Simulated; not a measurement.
## SiO2 (Cristobalite, P4_12_12): ε0 along the axis against volume, fitted and tested on a withheld row

The database entry behind the starting cell lists a temperature of 340 K, so it need not match the best structure at ambient conditions.

System: SiO2 (Cristobalite, P4_12_12), 8 O and 4 Si in the cell. From the study “Phonons of SiO2 (Cristobalite, P4_12_12) against volume”.

Method: DFT LDA, scalar-relativistic, plane waves, PAW; PAW set soft_1. Settings shared by all rows: cutoff 420 eV, 4×4×4 k-mesh. The PAW files were made for PBE; the program adapts parts of them to the functional of the run, but their partial waves stay those of PBE, an approximation that was not tested in this session. Only the zone centre was solved, so an instability at another wavevector cannot show here.

Each row is one cell with its response, relaxed at fixed volume as far as symmetry leaves anything free; energies are extrapolated to zero smearing, and E0 is that at rest; the axis is the Cartesian z axis of the cell; shape and atoms are relaxed in each cell where symmetry leaves them free.

Computed values, one withheld:

```tsv
volume (Å³/atom)	ε0 along the axis
12.588	4.1613
12.868	4.1158
13.148	4.0743
13.428	4.0359
13.707	4.0009
13.847	3.9847
13.987	3.9696
14.267	3.9412
14.547	?
14.826	3.8933
```

Choose a law, fit it, and give the withheld ε0 along the axis (volume = 14.547 Å³/atom).

**Law.** No simple law fixes how ε0 follows the volume; over a few percent its logarithm is smooth, so a cubic in u = ln(V/13.847) is fitted. In symbols, ln ε0 = c0 + c1 u + c2 u² + c3 u³.

**Fit.** Least squares on 9 rows gives c0 = 1.38252, c1 = -0.391495, c2 = 0.714866 and c3 = 0.617216.

```tsv
volume (Å³/atom)	ln ε0	computed	fit	computed − fit
12.588	1.4258	4.1613	4.16119	0.00011
12.868	1.4148	4.1158	4.11577	0.00003
13.148	1.4047	4.0743	4.07402	0.00028
13.428	1.3952	4.0359	4.03581	0.00009
13.707	1.3865	4.0009	4.00111	-0.00021
13.847	1.3825	3.9847	3.98493	-0.00023
13.987	1.3787	3.9696	3.96956	0.00004
14.267	1.3715	3.9412	3.94117	0.00003
14.826	1.3593	3.8933	3.89350	-0.00020
```

At u = 0 the slope d ln ε0 / d ln V is -0.391, so ε0 falls as the cell expands.

**Prediction.** At volume = 14.547 Å³/atom, the fit gives ln ε0 = 1.3650, so the law predicts 3.91582. The computed value is 3.9158, within one unit of its last digit of the prediction. The row lies between fitted rows, so this is an interpolation.

Measured cost of this study's runs, whether or not they are used above (LDA, SiO2, 12 atoms, k-mesh 4×4×4, cutoff 420 eV), all on 8 threads of Arm Neoverse N1, shared host:

| run | runs | wall time |
| --- | --- | --- |
| cell relaxation | 11 | 23 to 33 s each |
| DFPT phonons | 10 | 72 to 79 s each |

[Logs are printed without paths, hosts, clocks, repeated set-up lines and the standing remarks that a program may print on its own settings, such as how far it seeks lower states.]

[Hosts, paths, dates, database ids (printed as entryN), source tags and the programs' standing remarks are cut or masked in the printed files.]
